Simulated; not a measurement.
# H_i (antibonding, by P) (−1) in a 54-atom cell of BP (F-43m)

Aim: the structure, spin and electronic states of H_i (antibonding, by P) in BP (F-43m) with charge −1. The model is a cell of 54 host atoms with 1 H put in.

Calculated with an electronic-structure code; plane-wave PAW DFT, r2SCAN; relaxation and single points of a defect supercell at fixed charge in a uniform background.

**1. Set-up**

The cell holds 55 atoms: 27 B, 27 P and 1 H. Cell: a = 9.623 Å, b = 9.623 Å, c = 9.623 Å, α = 60.0°, β = 60.0°, γ = 60.0°. It derives from BP (space group F-43m). Nearest the centre at fractional (0.189, 0.523, 0.523): H55 at 0.00 Å, P10 at 1.43 Å, B17 at 2.01 Å, B29 at 2.01 Å, B33 at 2.01 Å, P46 at 2.20 Å, P8 at 2.20 Å, P4 at 2.20 Å. The cell carries charge −1.

The host's dielectric constants go in as inputs: 9.31 for the electrons alone, 9.42 with the ions, computed on the host (DFPT, PBEsol, on the r2SCAN cell), and a cell off the functional's own equilibrium shifts the ionic part.

The cell's shortest repeat is 9.6 Å.

**2. Geometry, r2SCAN**

Random displacements of about 0.05 Å break the site symmetry at the start, so that the relaxation can reach a distorted minimum if there is one. Forces are taken on a 2×2×2 shifted mesh. The cell holds 1 electron more than the neutral one, with a uniform background that keeps it neutral on the whole.

Contents of qm1.relax/input.yaml:

```yaml
crystal:
  lattice:
    - [0.0, 6.80455623, 6.80455623]
    - [6.80455623, 0.0, 6.80455623]
    - [6.80455623, 6.80455623, 0.0]
  atoms:
    - { symbol: B, position: [0.0, 0.0, 0.0] }
    - { symbol: P, position: [0.25, 0.25, 0.25] }
    - { symbol: B, position: [0.0, 0.0, 0.33333333] }
    - { symbol: P, position: [0.25, 0.25, 0.58333333] }
    - { symbol: B, position: [0.0, 0.0, 0.66666667] }
    - { symbol: P, position: [0.25, 0.25, 0.91666667] }
    - { symbol: B, position: [0.0, 0.33333333, 0.0] }
    - { symbol: P, position: [0.25, 0.58333333, 0.25] }
    - { symbol: B, position: [0.0, 0.33333333, 0.33333333] }
    - { symbol: P, position: [0.25, 0.58333333, 0.58333333] }
    - { symbol: B, position: [0.0, 0.33333333, 0.66666667] }
    - { symbol: P, position: [0.25, 0.58333333, 0.91666667] }
    - { symbol: B, position: [0.0, 0.66666667, 0.0] }
    - { symbol: P, position: [0.25, 0.91666667, 0.25] }
    - { symbol: B, position: [0.0, 0.66666667, 0.33333333] }
    - { symbol: P, position: [0.25, 0.91666667, 0.58333333] }
    - { symbol: B, position: [0.0, 0.66666667, 0.66666667] }
    - { symbol: P, position: [0.25, 0.91666667, 0.91666667] }
    - { symbol: B, position: [0.33333333, 0.0, 0.0] }
    - { symbol: P, position: [0.58333333, 0.25, 0.25] }
    - { symbol: B, position: [0.33333333, 0.0, 0.33333333] }
    - { symbol: P, position: [0.58333333, 0.25, 0.58333333] }
    - { symbol: B, position: [0.33333333, 0.0, 0.66666667] }
    - { symbol: P, position: [0.58333333, 0.25, 0.91666667] }
    - { symbol: B, position: [0.33333333, 0.33333333, 0.0] }
    - { symbol: P, position: [0.58333333, 0.58333333, 0.25] }
    - { symbol: B, position: [0.33333333, 0.33333333, 0.33333333] }
    - { symbol: P, position: [0.58333333, 0.58333333, 0.58333333] }
    - { symbol: B, position: [0.33333333, 0.33333333, 0.66666667] }
    - { symbol: P, position: [0.58333333, 0.58333333, 0.91666667] }
    - { symbol: B, position: [0.33333333, 0.66666667, 0.0] }
    - { symbol: P, position: [0.58333333, 0.91666667, 0.25] }
    - { symbol: B, position: [0.33333333, 0.66666667, 0.33333333] }
    - { symbol: P, position: [0.58333333, 0.91666667, 0.58333333] }
    - { symbol: B, position: [0.33333333, 0.66666667, 0.66666667] }
    - { symbol: P, position: [0.58333333, 0.91666667, 0.91666667] }
    - { symbol: B, position: [0.66666667, 0.0, 0.0] }
    - { symbol: P, position: [0.91666667, 0.25, 0.25] }
    - { symbol: B, position: [0.66666667, 0.0, 0.33333333] }
    - { symbol: P, position: [0.91666667, 0.25, 0.58333333] }
    - { symbol: B, position: [0.66666667, 0.0, 0.66666667] }
    - { symbol: P, position: [0.91666667, 0.25, 0.91666667] }
    - { symbol: B, position: [0.66666667, 0.33333333, 0.0] }
    - { symbol: P, position: [0.91666667, 0.58333333, 0.25] }
    - { symbol: B, position: [0.66666667, 0.33333333, 0.33333333] }
    - { symbol: P, position: [0.91666667, 0.58333333, 0.58333333] }
    - { symbol: B, position: [0.66666667, 0.33333333, 0.66666667] }
    - { symbol: P, position: [0.91666667, 0.58333333, 0.91666667] }
    - { symbol: B, position: [0.66666667, 0.66666667, 0.0] }
    - { symbol: P, position: [0.91666667, 0.91666667, 0.25] }
    - { symbol: B, position: [0.66666667, 0.66666667, 0.33333333] }
    - { symbol: P, position: [0.91666667, 0.91666667, 0.58333333] }
    - { symbol: B, position: [0.66666667, 0.66666667, 0.66666667] }
    - { symbol: P, position: [0.91666667, 0.91666667, 0.91666667] }
    - { symbol: H, position: [0.189277, 0.522611, 0.522611] }
  host:
    repeats: [3, 3, 3]
    atoms:
      - { symbol: B, position: [0.0, 0.0, 0.0] }
      - { symbol: P, position: [0.75, 0.75, 0.75] }
total_charge: -1
basis:
  ecutwfc: 500
  xc_grid: 2
hamiltonian:
  xc: r2scan
  pseudopotentials: { kind: paw, paw: { folder: soft_1 } }
kpoints:
  mp_grid: { grid: [2, 2, 2], shift: [0.5, 0.5, 0.5] }
scf:
  occupations: { method: fixed }
  max_iter: 60
output:
  forces: true
  charged_corrections:
    epsilon: 9.31
    static_epsilon: 9.42
    defect_position: [0.189277, 0.522611, 0.522611]
relax:
  f_tol: 0.02
  max_steps: 80
  random_displacement: { amplitude: 0.05, seed: 8336 }
checkpoint:
  write: "../qm1.relax.run"
  compress: false
  write_wavefunctions: true
  write_every: 100000
```

On the command line:

```bash
> dft run input.yaml --threads 4 --pin off --max-ram 7536MiB --backend cpu --events-out ev --progress --plain --runs-dir out
```

Numbers of over 12 decimals in the logs are rounded to 6 here.

Log:

```text
[... repeated set-up lines and file paths are left out, and long positions are rounded to six places ...]
Engine: dft, aarch64-unknown-linux-gnu
Pseudopotentials: kind: paw
Pseudopotential: B, paw, valence charge 3, recommended cutoff 500 eV (meta_gga), soft_1/B.paw
Pseudopotential: P, paw, valence charge 5, recommended cutoff 500 eV (meta_gga), soft_1/P.paw
Pseudopotential: H, paw, valence charge 1, recommended cutoff 500 eV (meta_gga), soft_1/H.paw
Functional definition: r2SCAN
  parameter k0 = 0.174
  parameter k1 = 0.065
  parameter a1 = 4.9479
  exchange = r2scan_x(k0 = k0, k1 = k1, a1 = a1)
  correlation = r2scan_c
Crystal: 55 atoms, lattice volume = 630.129 Å³
Basis set: ecut = 500 eV, 16049 PW (Γ), exchange–correlation on 144×144×144 points (8 copies of the dense FFT grid, shifted against one another)
Bands: 164, of which v1, the nominal top of the filled ones, is band 109 counted from 1 (108 counted from 0)
Symmetry: 1 space group operations
k-points: 4 of 8 (time reversal used)
Non-local potential: B, projectors of the file, l = 0: 2, l = 1: 2, l = 2: 1
Non-local potential: P, projectors of the file, l = 0: 2, l = 1: 2, l = 2: 1
Non-local potential: H, projectors of the file, l = 0: 2, l = 1: 1
PAW form: soft (Blöchl's): semilocal exchange-correlation on the pseudo side does not see the compensation charge
PAW frozen core: B, regenerated for the run's functional (the file was generated under x = pbe(κ = 0.804, μ = 0.219515), c = pbe(β = 0.066725))
PAW frozen core: P, regenerated for the run's functional (the file was generated under x = pbe(κ = 0.804, μ = 0.219515), c = pbe(β = 0.066725))
PAW one-centre angular grid: B, 302 points (default); XC on 223 of its mesh's 2233 points in the sphere
PAW one-centre angular grid: P, 302 points (default); XC on 160 Gauss nodes
PAW one-centre angular grid: H, 302 points (default); XC on 160 Gauss nodes
Initial density: superposition of atomic densities (chi_scale 0.1, normalization cell, long waves kept (reshape's long-wave potential 0.01 eV rms))
Initial wavefunctions: pseudopotential atomic-orbital guess
Functional: x = r2scan, c = r2scan; τ floored in thin density (d = 2e-4 eV/Å³)
SCF iter   1: F=—  HF=-24762.273654 eV  |F-HF|=—  |Δ(HF+E_count)|=         —  Δρ=8.73e-2  dr2=5.24e1  dr2_τ=5.92e0  ethr=3.10e-3  ⟨swp⟩=5.8  Hψ=2346  notcnv=0  defer=201
preconditioner: auto → Resta (q_TF=auto, 2.286 Å⁻¹)  ε∞=4.5  [insulator: Δε(μ)=1.401 eV  Ē_g=11.736 eV  n_scr=136 (ndim 8)  ℏωp=21.8 eV  f_vac=0.000  ε∞_Penn≈4.5]
SCF iter   2: F=—  HF=-24752.654790 eV  |F-HF|=—  |Δ(HF+E_count)|=    9.62e0  Δρ=4.30e-2  dr2=1.11e1  dr2_τ=2.50e-1  ethr=3.10e-3  ⟨swp⟩=3.0  Hψ=1171  notcnv=0  defer=205
SCF iter   3: F=—  HF=-24751.585840 eV  |F-HF|=—  |Δ(HF+E_count)|=    1.07e0  Δρ=8.68e-3  dr2=5.06e-1  dr2_τ=1.62e-2  ethr=3.10e-3  ⟨swp⟩=3.0  Hψ=932  notcnv=0  defer=193
SCF iter   4: F=—  HF=-24751.607989 eV  |F-HF|=—  |Δ(HF+E_count)|=   2.21e-2  Δρ=1.48e-3  dr2=1.21e-2  dr2_τ=7.29e-4  ethr=2.32e-4  ⟨swp⟩=3.0  Hψ=915  notcnv=0  defer=210
SCF iter   5: F=—  HF=-24751.611628 eV  |F-HF|=—  |Δ(HF+E_count)|=   3.64e-3  Δρ=4.47e-4  dr2=2.88e-3  dr2_τ=9.11e-5  ethr=5.53e-6  ⟨swp⟩=4.0  Hψ=1380  notcnv=0  defer=212
SCF iter   6: F=—  HF=-24751.611203 eV  |F-HF|=—  |Δ(HF+E_count)|=   4.24e-4  Δρ=9.11e-5  dr2=5.05e-5  dr2_τ=3.33e-6  ethr=1.32e-6  ⟨swp⟩=3.0  Hψ=707  notcnv=0  defer=212
SCF iter   7: F=-24751.611217 eV  HF=-24751.611218 eV  |F-HF|=8.87e-7  |Δ(HF+E_count)|=   1.48e-5  Δρ=1.89e-5  dr2=2.30e-6  dr2_τ=1.42e-7  ethr=4.59e-9  ⟨swp⟩=6.0  Hψ=2199  notcnv=0
SCF 1 converged in 7 iterations: F = -24751.611217 eV  dr2 = 2.30e-6
  greatest PAW one-centre occupation: 0.766 electrons in one spin orbital (limit 2), on the P atom at site 7 (counted from 0), in its partial waves of l = 0
relax step   1: F+E_penalty+E_count = -24751.61121720 eV  Δ(F+E_penalty+E_count) = +0.000e0 eV  max|allowed force component| = 1.962e0 eV/Å  Δτ_max = 0.0000 Å  (7 SCF iters, dr2 threshold 1.00e-5 eV, accepted)
[... the SCF cycles and remarks between the steps are left out from here to the last step ...]
relax step   2: F+E_penalty+E_count = -24753.29400643 eV  Δ(F+E_penalty+E_count) = -1.683e0 eV  max|allowed force component| = 1.282e0 eV/Å  Δτ_max = 0.1959 Å  (5 SCF iters, dr2 threshold 1.00e-4 eV, accepted)
relax step   3: F+E_penalty+E_count = -24753.81502558 eV  Δ(F+E_penalty+E_count) = -5.210e-1 eV  max|allowed force component| = 2.291e-1 eV/Å  Δτ_max = 0.2000 Å  (5 SCF iters, dr2 threshold 1.00e-4 eV, accepted)
relax step   4: F+E_penalty+E_count = -24753.85386334 eV  Δ(F+E_penalty+E_count) = -3.884e-2 eV  max|allowed force component| = 5.846e-2 eV/Å  Δτ_max = 0.1336 Å  (5 SCF iters, dr2 threshold 3.28e-6 eV, accepted)
relax step   5: F+E_penalty+E_count = -24753.85445017 eV  Δ(F+E_penalty+E_count) = -5.868e-4 eV  max|allowed force component| = 3.519e-2 eV/Å  Δτ_max = 0.0113 Å  (5 SCF iters, accepted)
SCF iter   1: F=—  HF=-24753.855121 eV  |F-HF|=—  |Δ(HF+E_count)|=         —  Δρ=3.32e-4  dr2=5.95e-4  dr2_τ=2.87e-4  ethr=3.32e-6  ⟨swp⟩=5.0  Hψ=1315  notcnv=0  defer=212
SCF iter   2: F=—  HF=-24753.855223 eV  |F-HF|=—  |Δ(HF+E_count)|=   1.02e-4  Δρ=1.89e-4  dr2=1.53e-4  dr2_τ=1.31e-6  ethr=2.73e-7  ⟨swp⟩=2.0  Hψ=850  notcnv=0  defer=212
SCF iter   3: F=—  HF=-24753.855229 eV  |F-HF|=—  |Δ(HF+E_count)|=   6.00e-6  Δρ=2.31e-5  dr2=2.54e-6  dr2_τ=1.72e-7  ethr=7.02e-8  ⟨swp⟩=2.0  Hψ=766  notcnv=0  defer=212
SCF iter   4: F=—  HF=-24753.855013 eV  |F-HF|=—  |Δ(HF+E_count)|=   2.16e-4  Δρ=5.60e-6  dr2=1.31e-7  dr2_τ=5.89e-9  ethr=1.17e-9  ⟨swp⟩=2.0  Hψ=894  notcnv=0  defer=211
SCF iter   5: F=-24753.855013 eV  HF=-24753.855013 eV  |F-HF|=2.24e-9  |Δ(HF+E_count)|=   9.32e-8  Δρ=1.13e-6  dr2=7.14e-9  dr2_τ=5.65e-10  ethr=4.59e-11  ⟨swp⟩=5.0  Hψ=1881  notcnv=0
SCF 6 converged in 5 iterations: F = -24753.855013 eV  dr2 = 7.14e-9
relax step   6: F+E_penalty+E_count = -24753.85501274 eV  Δ(F+E_penalty+E_count) = -5.626e-4 eV  max|allowed force component| = 1.270e-2 eV/Å  Δτ_max = 0.0099 Å  (5 SCF iters, accepted)
NSCF: frozen V_eff on 4 k-points
the band table was solved once a step of the walk had ended and its energy, with any forces and stress, was formed, with the checks that follow a solve (3878 applications of the Hamiltonian). They found nothing against the state; [...]
iter 1 solved again at ethr=3.30e-12 eV; its pass at ethr=3.10e-3 eV (dr2=7.19e-9 eV) is discarded
SCF iter   1: F=—  HF=-24753.855013 eV  |F-HF|=—  |Δ(HF+E_count)|=         —  Δρ=1.13e-6  dr2=7.16e-9  dr2_τ=5.66e-10  ethr=3.30e-12  ⟨swp⟩=1.0  Hψ=1828  notcnv=0
SCF iter   2: F=-24753.855013 eV  HF=-24753.855013 eV  |F-HF|=1.67e-9  |Δ(HF+E_count)|=   2.43e-9  Δρ=6.65e-7  dr2=1.98e-9  dr2_τ=4.77e-11  ethr=3.29e-12  ⟨swp⟩=3.0  Hψ=1295  notcnv=0
SCF 7 converged in 2 iterations: F = -24753.855013 eV  dr2 = 1.98e-9
NSCF: frozen V_eff on 4 k-points
the band table was solved once a step of the walk had ended and its energy, with any forces and stress, was formed, with the checks that follow a solve (2436 applications of the Hamiltonian). They found nothing against the state; [...]
SCF converged after 2 iterations
Free energy (F): -24753.855013 eV
Harris-Foulkes:  -24753.855013 eV  (|F-HF|=1.67e-9)
Internal energy: -24753.855013 eV  (E = F + TS)
E sigma→0 (E₀):  -24753.855013 eV
Fermi energy:    9.691553 eV
--- Per-component energies (eV) ---
  E_band       = 528.526397
  E_kinetic    = 3296.644071
  E_local      = -1635.197208  (includes V_loc(G=0)·N_el)
  E_nonlocal   = 1052.092862
  E_hartree    = 466.195571
  E_xc         = -2763.121617
  E_vxc        = -2975.122471  (∫ρ·V_xc dr)
  E_paw        = -17433.125107  (= ΣΔE_a)
  E_vpaw       = -277.577563  (= ΣTr[D̂ρ^β])
  E_aug_tail   = -0.000070  (compensation charges beyond the density's cutoff)
  E_vtau       = 135.295638  (kinetic-family band-sum trace: ∫τ·v_τ [+ j·A + Jᵃ·Aᵃ] dr)
  E_ewald      = -7734.392834
  E_core_change = -2.950681  (= ΣΔE_core)
  E_smearing   = -0.000000  (= −TS)
  E_closure    = 0.000000  (closes the sum)
  E_deformation_potential = -16.295632  (in the stress; not in F)
  Σ components = -24753.855013   (vs F -24753.855013, Δ=0.00e0)
--- Forces (eV/Å), atoms counted from 1 ---
  atom   1  B      0.00394525     0.00355300     0.00518012
  atom   2  P     -0.00452504    -0.00408140    -0.00659682
  [... 1 atom left out ...]
  atom   4  P     -0.00050218     0.00190331    -0.00049562
  [... 3 atoms left out ...]
  atom   8  P      0.00085399     0.00056704     0.00108861
  [... 1 atom left out ...]
  atom  10  P     -0.00196205    -0.00253342    -0.00205564
  atom  11  B      0.00984814     0.00898562     0.00531907
  [... 3 atoms left out ...]
  atom  15  B      0.01214760     0.00290901     0.01256837
  [... 1 atom left out ...]
  atom  17  B      0.00689059    -0.00049189     0.00561134
  [... 11 atoms left out ...]
  atom  29  B      0.00230983     0.00503607     0.00367008
  [... 3 atoms left out ...]
  atom  33  B      0.00469731    -0.00006141     0.00724034
  [... 12 atoms left out ...]
  atom  46  P      0.00091806     0.00050032     0.00078542
  [... 8 atoms left out ...]
  atom  55  H     -0.01063636    -0.00737089    -0.01117580
  max |Σ_I F_I| component: 7.26e-3 eV/Å
--- Charged-cell corrections in eV (Makov–Payne, q = -1.000 e, ε = 9.420) ---
  F (periodic)     = -24753.855013  (uncorrected; the corrections below are reported, never added to it)
  E_corr1          = +0.257494  (monopole, q²α_M/2εL)
  F Makov-Payne    = -24753.597519  (F + E_corr1; no measured alignment; for a localised charge, not one spread in a band: unchecked)
  no potential alignment in this run, which stands beside a crystal: run the host's input off dft write-host-input, and read the two finished runs by dft place-levels (neither reads a slab, a wire or a sheet, whose cell leaves a vacuum)
--- Band table (eV) ---
  k-point 0: bands = ["-6.9668", "-5.9399", "-5.3388", "-5.2465", [... 156 left out ...] "15.6958", "15.6961", "16.4047", "16.7874"]
  k-point 1: bands = ["-6.6193", "-6.2749", "-5.9249", "-5.6174", [... 156 left out ...] "15.7007", "15.7735", "15.8418", "15.8524"]
  [... further k-points left out ...]
--- Relaxed structure (6 steps of the walk, 6 accepted, 0 SCFs on fresh bases) ---
  F+E_penalty+E_count = -24753.85501274 eV   max|allowed force component| = 1.270e-2 eV/Å
  atoms:
    - { symbol: B, position: [0.000833, 0.000967, 0.000507] }
    - { symbol: P, position: [0.251230, 0.250576, 0.250098] }
    [... 1 atom left out ...]
    - { symbol: P, position: [0.248767, 0.256329, 0.581949] }
    [... 3 atoms left out ...]
    - { symbol: P, position: [0.248774, 0.582407, 0.255857] }
    [... 1 atom left out ...]
    - { symbol: P, position: [0.248633, 0.582265, 0.581814] }
    - { symbol: B, position: [-0.001191, 0.332450, 0.669002] }
    [... 3 atoms left out ...]
    - { symbol: B, position: [-0.001190, 0.669439, 0.331995] }
    [... 1 atom left out ...]
    - { symbol: B, position: [-0.001282, 0.669350, 0.668933] }
    [... 11 atoms left out ...]
    - { symbol: B, position: [0.335729, 0.332355, 0.668918] }
    [... 3 atoms left out ...]
    - { symbol: B, position: [0.335748, 0.669355, 0.331900] }
    [... 12 atoms left out ...]
    - { symbol: P, position: [0.922670, 0.582410, 0.581957] }
    [... 8 atoms left out ...]
    - { symbol: H, position: [0.167087, 0.500839, 0.500243] }
```

Elapsed: 2 min, on 4 threads of Arm Neoverse V2, shared host; peak memory 3 GiB; 7.7 min of CPU time.

Relaxation path:

```tsv
step	energy less that of the first step (eV)	largest force component (eV/Å)
1	0.0000	1.9617
2	-1.6828	1.2818
3	-2.2038	0.2291
4	-2.2426	0.0585
5	-2.2432	0.0352
6	-2.2438	0.0127
```

The atoms that moved most (Å, from the sites as typed, ahead of the random displacement, the mean shift of all atoms taken out):

```tsv
atom	dx	dy	dz	length
H55	-0.303	-0.304	-0.303	0.526
P4	0.031	-0.019	0.031	0.047
P8	0.030	0.031	-0.019	0.047
P46	-0.019	0.031	0.030	0.047
P10	-0.021	-0.021	-0.021	0.036
B29	0.006	0.031	0.006	0.032
B17	0.031	0.006	0.005	0.032
B33	0.005	0.006	0.031	0.032
```

The largest force component ends at 0.0127 eV/Å, within the tolerance of 0.02 eV/Å. The energy fell by 2.24 eV, counted from the randomly displaced start.

Neighbours of H55 at the end:

```tsv
atom	distance (Å)
P8	1.920
P46	1.920
P4	1.921
P10	1.921
B15	2.290
B27	2.291
B11	2.291
B33	2.294
B17	2.294
B29	2.295
```

[end of part 1 of 2]

[Logs are printed without paths, hosts, clocks, repeated set-up lines and the standing remarks that a program may print on its own settings, such as how far it seeks lower states.]

[Hosts, paths, dates, database ids (printed as entryN), source tags and the programs' standing remarks are cut or masked in the printed files.]

[A defect's name tells the site on which it was built; relaxed atoms can leave that site.]

[For some hosts the program warned that the k-mesh of the response run may be too coarse for force constants and the static dielectric constant; such warnings are not shown here.]
